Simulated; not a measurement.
# Ir (Fm-3m) as a conductor: channels at the Fermi level

Wanted: the ballistic conductance of Ir (Fm-3m) along low-index directions, as a figure of merit for narrow wires.

Calculated with an electronic-structure code; plane-wave DFT, PBE, fully relativistic PAW files, spin-orbit coupling; ballistic transport by layer matching (Landauer), zero bias.

## Step 1: The starting structure

It takes space group Fm-3m (No. 225, cubic). Conventional cell: a = 3.831 Å, b = 3.831 Å, c = 3.831 Å, α = 90.00°, β = 90.00°, γ = 90.00°. Nearest to Ir lie 12 Ir at 2.71 Å.

As a file:

```cif
data_structure
_symmetry_space_group_name_H-M 'P 1'
_symmetry_Int_Tables_number 1
_cell_length_a 2.7091
_cell_length_b 2.7091
_cell_length_c 2.7091
_cell_angle_alpha 60.000
_cell_angle_beta 60.000
_cell_angle_gamma 60.000
_cell_volume 14.06
loop_
_atom_site_label
_atom_site_type_symbol
_atom_site_fract_x
_atom_site_fract_y
_atom_site_fract_z
_atom_site_occupancy
Ir1 Ir 0.00000 0.00000 0.00000 1
```

## Step 2: The bulk crystal

A single point of the primitive cell comes first: the pressure and the density of states show where the cell and the Fermi level stand.

File input.yaml:

```yaml
crystal:
  lattice:
    - [0.0, 1.9156, 1.9156]
    - [1.9156, 0.0, 1.9156]
    - [1.9156, 1.9156, 0.0]
  atoms:
    - { symbol: Ir, position: [0.0, 0.0, 0.0] }
hamiltonian:
  xc: pbe
  pseudopotentials: { kind: paw_fr }
scf:
  occupations: { method: fermi_dirac, width: 0.1 }
magnetization:
  noncollinear: true
  spin_orbit: true
kpoints:
  mp_grid: { grid: [18, 18, 18] }
output:
  dos: { projected: false, e_range: [-8, 6], de: 0.05 }
  forces: true
  stress: true
```

Started as:

```console
$ dft run input.yaml --threads 2 --pin off --max-ram 4096MiB --backend cpu --events-out ev --progress --plain --runs-dir out
```

Numbers of over 12 decimals in the logs are rounded to 6 here.

Output:

```text
Engine: dft, x86_64-unknown-linux-gnu
Pseudopotentials: kind: paw_fr
Pseudopotential: Ir, paw_fr, valence charge 17, recommended cutoff 420 eV (normal), Ir.paw#standard-fr
Functional definition: PBE
  parameter kappa = 0.804
  parameter beta = 0.066725
  exchange = pbe_x(kappa = kappa, mu = beta*pi^2/3)
  correlation = pbe_c(beta = beta)
non-collinear run that drives no moment, with spin-orbit: no starting moment large enough to seed its density (crystal.atoms[].spin), no starting occupations that ask for one, no magnetisation constraint and no magnetic field, so the semilocal B_xc is pinned to zero
Crystal: 1 atoms, lattice volume = 14.059 Å³
Basis set: ecut = 420 eV, 283 PW (Γ), exchange–correlation on 40×40×40 points (8 copies of the dense FFT grid, shifted against one another)
Bands: 26, of which v1, the nominal top of the filled ones, is band 17 counted from 1 (16 counted from 0)
Symmetry: 48 space group operations + 48 with time reversal
Magnetic group: BNS 225.117 (UNI 1619), of the structure as read, at distance tolerance 2.4e-5 Å
k-points: 195 of 5832
Projection manifold: j_resolved (fully-relativistic pseudo-atomic orbitals)
Non-local potential: Ir, projectors of the file, l = 0: 3, l = 1: 4, l = 2: 4, l = 3: 2
PAW form: soft (Blöchl's): semilocal exchange-correlation on the pseudo side does not see the compensation charge
PAW one-centre angular grid: Ir, 590 points (default); XC on 64 Gauss nodes
Initial density: superposition of atomic densities (chi_scale 0.1, normalization cell)
Initial wavefunctions: pseudopotential atomic-orbital guess
Functional: x = pbe(κ = 0.804, μ = 0.219515), c = pbe(β = 0.066725)
SCF iter   1: F=—  HF=-11967.250068 eV  |F-HF|=—  |Δ(HF+E_count)|=         —  Δρ=4.84e-2  dr2=2.29e-1  dr2_m=0.00e0 (ungated)  ethr=3.10e-3  |M|=0.00e0 ∫|m|=0.00e0 μB  |m|>n=0.0e0 m-floor=0.0e0 τ_xc=0.0e0  β_m=0.30  ⟨swp⟩=5.9  Hψ=12009  notcnv=0  defer=108
preconditioner: auto → none  [metal: Δε(μ)=0.011 eV  Ē_g=14.211 eV  σ=0.100 eV  W_gap=0.03  n_scr=0 (ndim 8)  ℏωp=29.7 eV  f_vac=0.000  D(μ)=0.91/eV (n_scr^D=14)]
SCF iter   2: F=—  HF=-11967.188289 eV  |F-HF|=—  |Δ(HF+E_count)|=   6.18e-2  Δρ=2.64e-2  dr2=4.50e-2  dr2_m=0.00e0 (ungated)  ethr=1.35e-3  |M|=0.00e0 ∫|m|=0.00e0 μB  |m|>n=0.0e0 m-floor=0.0e0 τ_xc=0.0e0  β_m=0.42  ⟨swp⟩=2.2  Hψ=3966  notcnv=0  defer=500
SCF iter   3: F=—  HF=-11967.175934 eV  |F-HF|=—  |Δ(HF+E_count)|=   1.24e-2  Δρ=9.31e-3  dr2=2.57e-3  dr2_m=0.00e0 (ungated)  ethr=2.65e-4  |M|=0.00e0 ∫|m|=0.00e0 μB  |m|>n=0.0e0 m-floor=0.0e0 τ_xc=0.0e0  β_m=0.65  ⟨swp⟩=2.0  Hψ=3601  notcnv=0  defer=500
SCF iter   4: F=—  HF=-11967.175383 eV  |F-HF|=—  |Δ(HF+E_count)|=   5.51e-4  Δρ=4.22e-4  dr2=1.95e-5  dr2_m=0.00e0 (ungated)  ethr=1.51e-5  |M|=0.00e0 ∫|m|=0.00e0 μB  |m|>n=0.0e0 m-floor=0.0e0 τ_xc=0.0e0  β_m=0.74  ⟨swp⟩=1.2  Hψ=2438  notcnv=0  defer=500
SCF iter   5: F=—  HF=-11967.175379 eV  |F-HF|=—  |Δ(HF+E_count)|=   3.85e-6  Δρ=6.79e-5  dr2=1.82e-7  dr2_m=0.00e0 (ungated)  ethr=1.15e-7  |M|=0.00e0 ∫|m|=0.00e0 μB  |m|>n=0.0e0 m-floor=0.0e0 τ_xc=0.0e0  β_m=0.83  ⟨swp⟩=2.1  Hψ=3610  notcnv=0  defer=500
SCF iter   6: F=-11967.175379 eV  HF=-11967.175379 eV  |F-HF|=3.93e-10  |Δ(HF+E_count)|=   4.83e-8  Δρ=5.29e-6  dr2=1.44e-9  dr2_m=0.00e0 (ungated)  ethr=5.88e-10  |M|=0.00e0 ∫|m|=0.00e0 μB  |m|>n=0.0e0 m-floor=0.0e0 τ_xc=0.0e0  ⟨swp⟩=8.2  Hψ=10980  notcnv=0
SCF 1 converged in 6 iterations: F = -11967.175379 eV  dr2 = 1.44e-9
  greatest PAW one-centre occupation: 1.000 electrons in one spin orbital (limit 2), on the Ir atom at site 0 (counted from 0), in its partial waves of l = 0
SCF converged after 6 iterations
Magnetization: |M| = 0.0000 μB,  M = (+0.0000, +0.0000, +0.0000) μB
Absolute magnetization: 0.0000 μB (∫|m|)
  site 0: m = (+0.0000, +0.0000, +0.0000) μB, |m| = 0.0000 μB  (R = 1.12 Å)
Free energy (F): -11967.175379 eV
Harris-Foulkes:  -11967.175379 eV  (|F-HF|=3.93e-10)
Internal energy: -11967.144583 eV  (E = F + TS)
E sigma→0 (E₀):  -11967.159981 eV
Entropy (-TS):   -0.030797 eV (-30.797 meV/atom)
Fermi energy:    26.125175 eV
--- Per-component energies (eV) ---
  E_band       = -83.745185
  E_kinetic    = 623.181088
  E_local      = -1053.503890  (includes V_loc(G=0)·N_el)
  E_nonlocal   = 64.436028
  E_hartree    = 405.845530
  E_xc         = -268.190072
  E_vxc        = -300.520778  (∫ρ·V_xc dr)
  E_paw        = -9248.845949  (= ΣΔE_a)
  E_vpaw       = -229.029542  (= ΣTr[D̂ρ^β])
  E_aug_tail   = 0.000059  (compensation charges beyond the density's cutoff)
  E_ewald      = -2490.067375
  E_smearing   = -0.030797  (= −TS)
  E_closure    = 0.000000  (closes the sum)
  Σ components = -11967.175379   (vs F -11967.175379, Δ=0.00e0)
--- Forces (eV/Å), atoms counted from 1 ---
  atom   1  Ir    -0.00000000     0.00000000     0.00000000
  max |Σ_I F_I| component: 3.68e-30 eV/Å
--- Stress (GPa, compression-positive) ---
       12.419532      -0.000000       0.000000
       -0.000000      12.419532      -0.000000
        0.000000       0.000000      12.419532
  P = ⅓ Tr σ = 12.4195 GPa (124.195 kbar)
--- Band table (eV; the first three rows and the last of 195) ---
  k-point 0: bands = [... 13 lower, 21.7815, 22.6112, 22.6112, 25.0006, 25.0006, 25.0006, 25.0006, 39.6279, ... 5 higher]
  k-point 1: bands = [... 13 lower, 21.8243, 22.6331, 22.6331, 24.9413, 24.9413, 24.9811, 24.9811, 39.8716, ... 5 higher]
  k-point 2: bands = [... 13 lower, 21.9304, 22.7454, 22.7454, 24.7927, 24.7927, 24.9541, 24.9541, 40.5415, ... 5 higher]
  k-point 194: bands = [... 13 lower, 21.6003, 24.4115, 24.4115, 27.6229, 27.6229, 33.9383, 33.9383, 34.3882, ... 5 higher]
```

It took 1.9 s on 2 threads of AMD EPYC 9R45, shared host; peak memory 0.48 GiB; 3.6 s of CPU time.

This step gave:

```yaml
free_energy: -11967.1754 eV
energy_at_zero_smearing: -11967.1600 eV
fermi_energy: 26.13 eV
pressure: 12.42 GPa
```

The density of states has structure finer than the step of the table below, so its rows give means over 0.25 eV, whole bins alone (the curve runs from -8 to 6 eV). Peaks (eV: height): -5.600: 1.32, -4.550: 1.61, -4.000: 1.94, -3.600: 1.73, -2.800: 1.48, -1.700: 1.51, 0.650: 1.59.

Cut short of the highest computed levels, where the bands run out. Density of states against energy, zero at the Fermi level; means over each step:

```tsv
energy (eV)	density of states (states/eV a cell)
-7.75	0.777
-7.50	0.989
-7.25	1.23
-7.00	1.27
-6.75	1.17
-6.50	1.15
-6.25	0.992
-6.00	0.697
-5.75	1.03
-5.50	1.18
-5.25	1.12
-5.00	1.12
-4.75	1.40
-4.50	1.48
-4.25	1.48
-4.00	1.79
-3.75	1.18
-3.50	0.901
-3.25	0.656
-3.00	1.15
-2.75	1.27
-2.50	0.984
-2.25	0.857
-2.00	1.09
-1.75	1.33
-1.50	1.09
-1.25	0.818
-1.00	0.892
-0.75	0.864
-0.50	0.851
-0.25	0.836
0.00	0.914
0.25	1.06
0.50	1.35
0.75	1.49
1.00	1.02
1.25	0.749
1.50	0.464
1.75	0.291
2.00	0.284
2.25	0.284
2.50	0.286
2.75	0.286
3.00	0.285
3.25	0.283
3.50	0.280
3.75	0.278
4.00	0.277
4.25	0.272
4.50	0.267
4.75	0.260
5.00	0.253
5.25	0.244
5.50	0.235
5.75	0.231
```

The pressure of 12 GPa shows that this functional would expand the cell, by an amount that the stiffness sets; the lattice is kept as given.

## Step 3: Current along the normal of (100)

The cell is set up so that its first two vectors span the (100) plane. A perfect crystal passes every channel, so the count of right-moving states at the Fermi level is the result. The mesh across the current, 26×26, is finer than the density's, because channels open and close sharply across the zone. Energies from -0.27 to 0.27 eV in steps of 0.036 eV cover the slope of the Fermi function at 300 K, so the program can form a conductance.

System of this step: Ir. Symmetry: Fm-3m, No. 225, cubic system. Conventional cell: a = 3.831 Å, b = 3.831 Å, c = 3.831 Å, α = 90.00°, β = 90.00°, γ = 90.00°. Nearest to Ir lie 12 Ir at 2.71 Å. built on the (1 0 0) plane.

input.yaml, the sections that differ from step 2:

```yaml
crystal:
  lattice:
    - [2.7090675001, 0.0, 0.0]
    - [0.0, 2.7090675001, 0.0]
    - [0.0, 0.0, 3.8312]
  atoms:
    - { symbol: Ir, position: [0.0, 0.0, 0.0] }
    - { symbol: Ir, position: [0.5, 0.5, 0.5] }
kpoints:
  mp_grid: { grid: [15, 15, 10] }
output:
  transmission:
    leads: [[0, 0]]
    kmesh: [26, 26]
    e_range: [-0.27, 0.27]
    de: 0.036
# hamiltonian, scf, magnetization: as in step 2
```

Output:

```text
[...]
Crystal: 2 atoms, lattice volume = 28.117 Å³
Basis set: ecut = 420 eV, 537 PW (Γ)
Bands: 42, of which v1, the nominal top of the filled ones, is band 34 counted from 1 (33 counted from 0)
Symmetry: 32 space group operations + 32 with time reversal
[...]
k-points: 216 of 2250
Projection manifold: j_resolved (fully-relativistic pseudo-atomic orbitals)
[...]
SCF iter   1: F=—  HF=-23934.503445 eV  |F-HF|=—  |Δ(HF+E_count)|=         —  Δρ=4.81e-2  dr2=4.52e-1  dr2_m=0.00e0 (ungated)  ethr=3.10e-3  |M|=0.00e0 ∫|m|=0.00e0 μB  |m|>n=0.0e0 m-floor=0.0e0 τ_xc=0.0e0  β_m=0.30  ⟨swp⟩=6.6  Hψ=19448  notcnv=0  defer=12
[...]
SCF iter   7: F=-23934.352979 eV  HF=-23934.352979 eV  |F-HF|=7.28e-11  |Δ(HF+E_count)|=  1.71e-10  Δρ=1.03e-6  dr2=1.52e-10  dr2_m=0.00e0 (ungated)  ethr=1.92e-11  |M|=0.00e0 ∫|m|=0.00e0 μB  |m|>n=0.0e0 m-floor=0.0e0 τ_xc=0.0e0  ⟨swp⟩=1.0  Hψ=11801  notcnv=0
SCF 1 converged in 7 iterations: F = -23934.352979 eV  dr2 = 1.52e-10
[...]
transmission: 77 of 735 steps passed
transmission: 147 of 735 steps passed
[...]
transmission: 735 of 735 steps passed
SCF converged after 7 iterations
Magnetization: |M| = 0.0000 μB,  M = (+0.0000, +0.0000, +0.0000) μB
Absolute magnetization: 0.0000 μB (∫|m|)
  site 0: m = (+0.0000, +0.0000, +0.0000) μB, |m| = 0.0000 μB  (R = 1.12 Å)
  site 1: m = (+0.0000, +0.0000, +0.0000) μB, |m| = 0.0000 μB  (R = 1.12 Å)
Free energy (F): -23934.352979 eV
[...]
Internal energy: -23934.294847 eV  (E = F + TS)
E sigma→0 (E₀):  -23934.323913 eV
Entropy (-TS):   -0.058132 eV (-29.066 meV/atom)
Fermi energy:    26.105930 eV
[...]
--- Band table (eV; the first three rows and the last of 216) ---
  k-point 0: bands = [... 30 lower, 24.9988, 24.9988, 26.8028, 26.8028, 27.2484, 27.2484, 27.4577, 27.4577, ... 4 higher]
  k-point 1: bands = [... 30 lower, 25.0387, 25.0387, 26.6303, 26.6303, 26.7187, 26.7187, 27.2636, 27.2636, ... 4 higher]
  k-point 2: bands = [... 30 lower, 25.1605, 25.1605, 25.3607, 25.3607, 26.4458, 26.4458, 26.6013, 26.6013, ... 4 higher]
  k-point 215: bands = [... 30 lower, 24.3330, 24.3330, 27.4955, 27.4955, 27.4955, 27.4955, 33.4794, 33.4794, ... 4 higher]
--- Transmission ---
  basis      : 69 plane waves across, 7 finite elements along
  points     : 105, standing for a mesh of 26 x 26
  filling    : by the input's occupations and mesh, since the crystals that have channels conduct as metals do. If one of these is a semiconductor, that mesh has misplaced its level
  energies   : 16 from -0.270000 to 0.270000 eV about the Fermi level, 0.036000 eV apart; the leads are filled to 0.000000 eV, and channels, transmission and decay are at 0.018000 eV
  crystal 0  : Ir2, at the sites [0, 0], period 3.8312 Å: whole cells are its period
    offset         : up to 0.0000 Å between an atom of the period and one for which it stands
    filled         : 5.3 meV over the level at which it is neutral
    channels       : 3.656805e0 of both spins
    conductance    : 1.9435e15 S/m² at 300 K; may be off by some 0.0 % by where its bands' edges are placed, 6.9 % from the k-mesh, 0.2 % from the distance to neutral
    slowest decay  : 0.0032 /Å at (0.4615, 0.3077)
```

Run time: 2.5 min. Hardware: 2 threads; peak memory 0.68 GiB.

Numbers from this step:

* free energy: -23934.3530 eV
* energy at zero smearing: -23934.3239 eV
* Fermi energy: 26.11 eV
* cell area: 7.339 Å²
* ballistic conductance of the lead: 1.94e15 S/m²
* estimated errors of the lead's conductance: 0, 6.9, 0.2 % (band edges, k-mesh, distance from neutral)
* lead conductance per cell: 1.841 G₀

Both spins together. Open channels, zone mean, lead against energy, zero at the Fermi level:

```tsv
energy (eV)	open channels, zone mean, lead
-0.270	3.37
-0.234	3.43
-0.198	3.50
-0.162	3.50
-0.126	3.57
-0.090	3.56
-0.054	3.61
-0.018	3.68
0.018	3.66
0.054	3.82
0.090	3.87
0.126	3.82
0.162	3.80
0.198	3.87
0.234	3.86
0.270	3.95
```

Open channels over k1 and k2. At -0.0180 eV from the Fermi level (the log's summary may quote the solved energy on the other side of it), spin spinor.

Ten even steps from '_' (0.00) to '@' (8.00):
```
@@@@##++++::__::::++++++++++++++++++::::__::++++##@@
++##++++::__::::::::++++++++++++++::::::::__::++++##
++++++::__##########::++++++++++::##########__::++++
++++::__::::::::::::::::::++::::::::::::::::::__::++
++::__##::::::::::::####++++++####::::::::::::##__::
____::##::::::++++++++++++++++++++++++++::::::##::__
__::::##::::++++++++++++++++++++++++++++++::::##::::
++::::##::::++++++++++++++++++++++++++++++::::##::::
++++::##::::++++++++++++++##++++++++++++++::::##::++
++++++::::##++++++++++##########++++++++++##::::++++
++++++++::##++++++++##############++++++++##::++++++
++++++++::++++++++++####@@@@@@####++++++++++::++++++
++++++++++++++++++######@@@@@@######++++++++++++++++
++++++++::++++++++++####@@@@@@####++++++++++::++++++
++++++++::##++++++++##############++++++++##::++++++
++++++::::##++++++++++##########++++++++++##::::++++
++++::##::::++++++++++++++##++++++++++++++::::##::++
++::::##::::++++++++++++++++++++++++++++++::::##::::
__::::##::::++++++++++++++++++++++++++++++::::##::::
____::##::::::++++++++++++++++++++++++++::::::##::__
++::__##::::::::::::####++++++####::::::::::::##__::
++++::__::::::::::::::::::++::::::::::::::::::__::++
++++++::__##########::++++++++++::##########__::++++
++##++++::__::::::::++++++++++++++::::::::__::++++##
@@@@##++++::__::::++++++++++++++++++::::__::++++##@@
@@@@++++++++____++++++++++++++++++++++____++++++++@@
```
Columns: k1 (b1) from -0.5 to 0.462; rows upwards: k2 (b2) from -0.5 to 0.462.

Spin spinor, k parallel (0, 0); listed up to 1.5 Å⁻¹. Im kz of the slowest decaying states against energy, zero at the Fermi level:

```tsv
energy (eV)	decay 1 (Å⁻¹)	decay 2 (Å⁻¹)
-0.270	0.392	0.680
-0.234	0.400	0.682
-0.198	0.407	0.684
-0.162	0.414	0.686
-0.126	0.421	0.687
-0.090	0.428	0.689
-0.054	0.435	0.691
-0.018	0.442	0.693
0.018	0.448	0.695
0.054	0.454	0.696
0.090	0.460	0.698
0.126	0.466	0.700
0.162	0.472	0.701
0.198	0.478	0.703
0.234	0.484	0.705
0.270	0.490	0.706
```

Slowest decay crystal 0 over k1 and k2. At -0.0180 eV from the Fermi level (the log's summary may quote the solved energy on the other side of it), spin spinor.

Values in units of 1e-2, 12 rows by 16 columns, each cell a mean:
```
0.0 0.0 0.1 0.8 0.3 0.0 0.0 0.0 0.0 0.0 0.0 0.0 0.7 0.5 0.0 0.0
0.0 0.3 0.7 0.1 0.0 0.0 0.0 0.0 0.0 0.0 0.0 0.0 0.0 0.3 0.6 0.1
2.7 0.6 0.0 0.0 0.0 0.0 0.0 0.0 0.0 0.0 0.0 0.0 0.0 0.0 0.1 0.9
0.5 0.0 0.0 0.0 0.0 0.0 0.0 0.0 0.0 0.0 0.0 0.0 0.0 0.0 0.0 0.0
0.0 0.0 0.0 0.0 0.0 0.0 0.0 0.0 0.0 0.0 0.0 0.0 0.0 0.0 0.0 0.0
0.0 0.0 0.0 0.0 0.0 0.0 0.0 0.0 0.0 0.0 0.0 0.0 0.0 0.0 0.0 0.0
0.0 0.0 0.0 0.0 0.0 0.0 0.0 0.0 0.0 0.0 0.0 0.0 0.0 0.0 0.0 0.0
0.0 0.0 0.0 0.0 0.0 0.0 0.0 0.0 0.0 0.0 0.0 0.0 0.0 0.0 0.0 0.0
2.1 0.1 0.0 0.0 0.0 0.0 0.0 0.0 0.0 0.0 0.0 0.0 0.0 0.0 0.0 0.3
1.1 0.7 0.2 0.0 0.0 0.0 0.0 0.0 0.0 0.0 0.0 0.0 0.0 0.0 0.5 0.6
0.0 0.0 0.5 0.4 0.0 0.0 0.0 0.0 0.0 0.0 0.0 0.0 0.0 0.7 0.3 0.0
0.0 0.0 0.0 1.3 2.2 0.0 0.0 0.0 0.0 0.0 0.0 0.5 3.0 0.1 0.0 0.0
```
Columns: k1 (b1) from -0.5 to 0.462; rows upwards: k2 (b2) from -0.5 to 0.462.

The program's largest error estimate for it is 6.9 %, from the k-mesh.

By hand: G/A = G0 N/A = 7.748×10⁻⁵ S × 1.841 / 7.339×10⁻²⁰ m² = 1.94×10¹⁵ S/m², with N the thermal mean of the channels per spin.

(Continued in part 2 of 3.)

[Logs are printed without paths, hosts, clocks, repeated set-up lines and the standing remarks that a program may print on its own settings, such as how far it seeks lower states.]

[Hosts, paths, dates, database ids (printed as entryN), source tags and the programs' standing remarks are cut or masked in the printed files.]
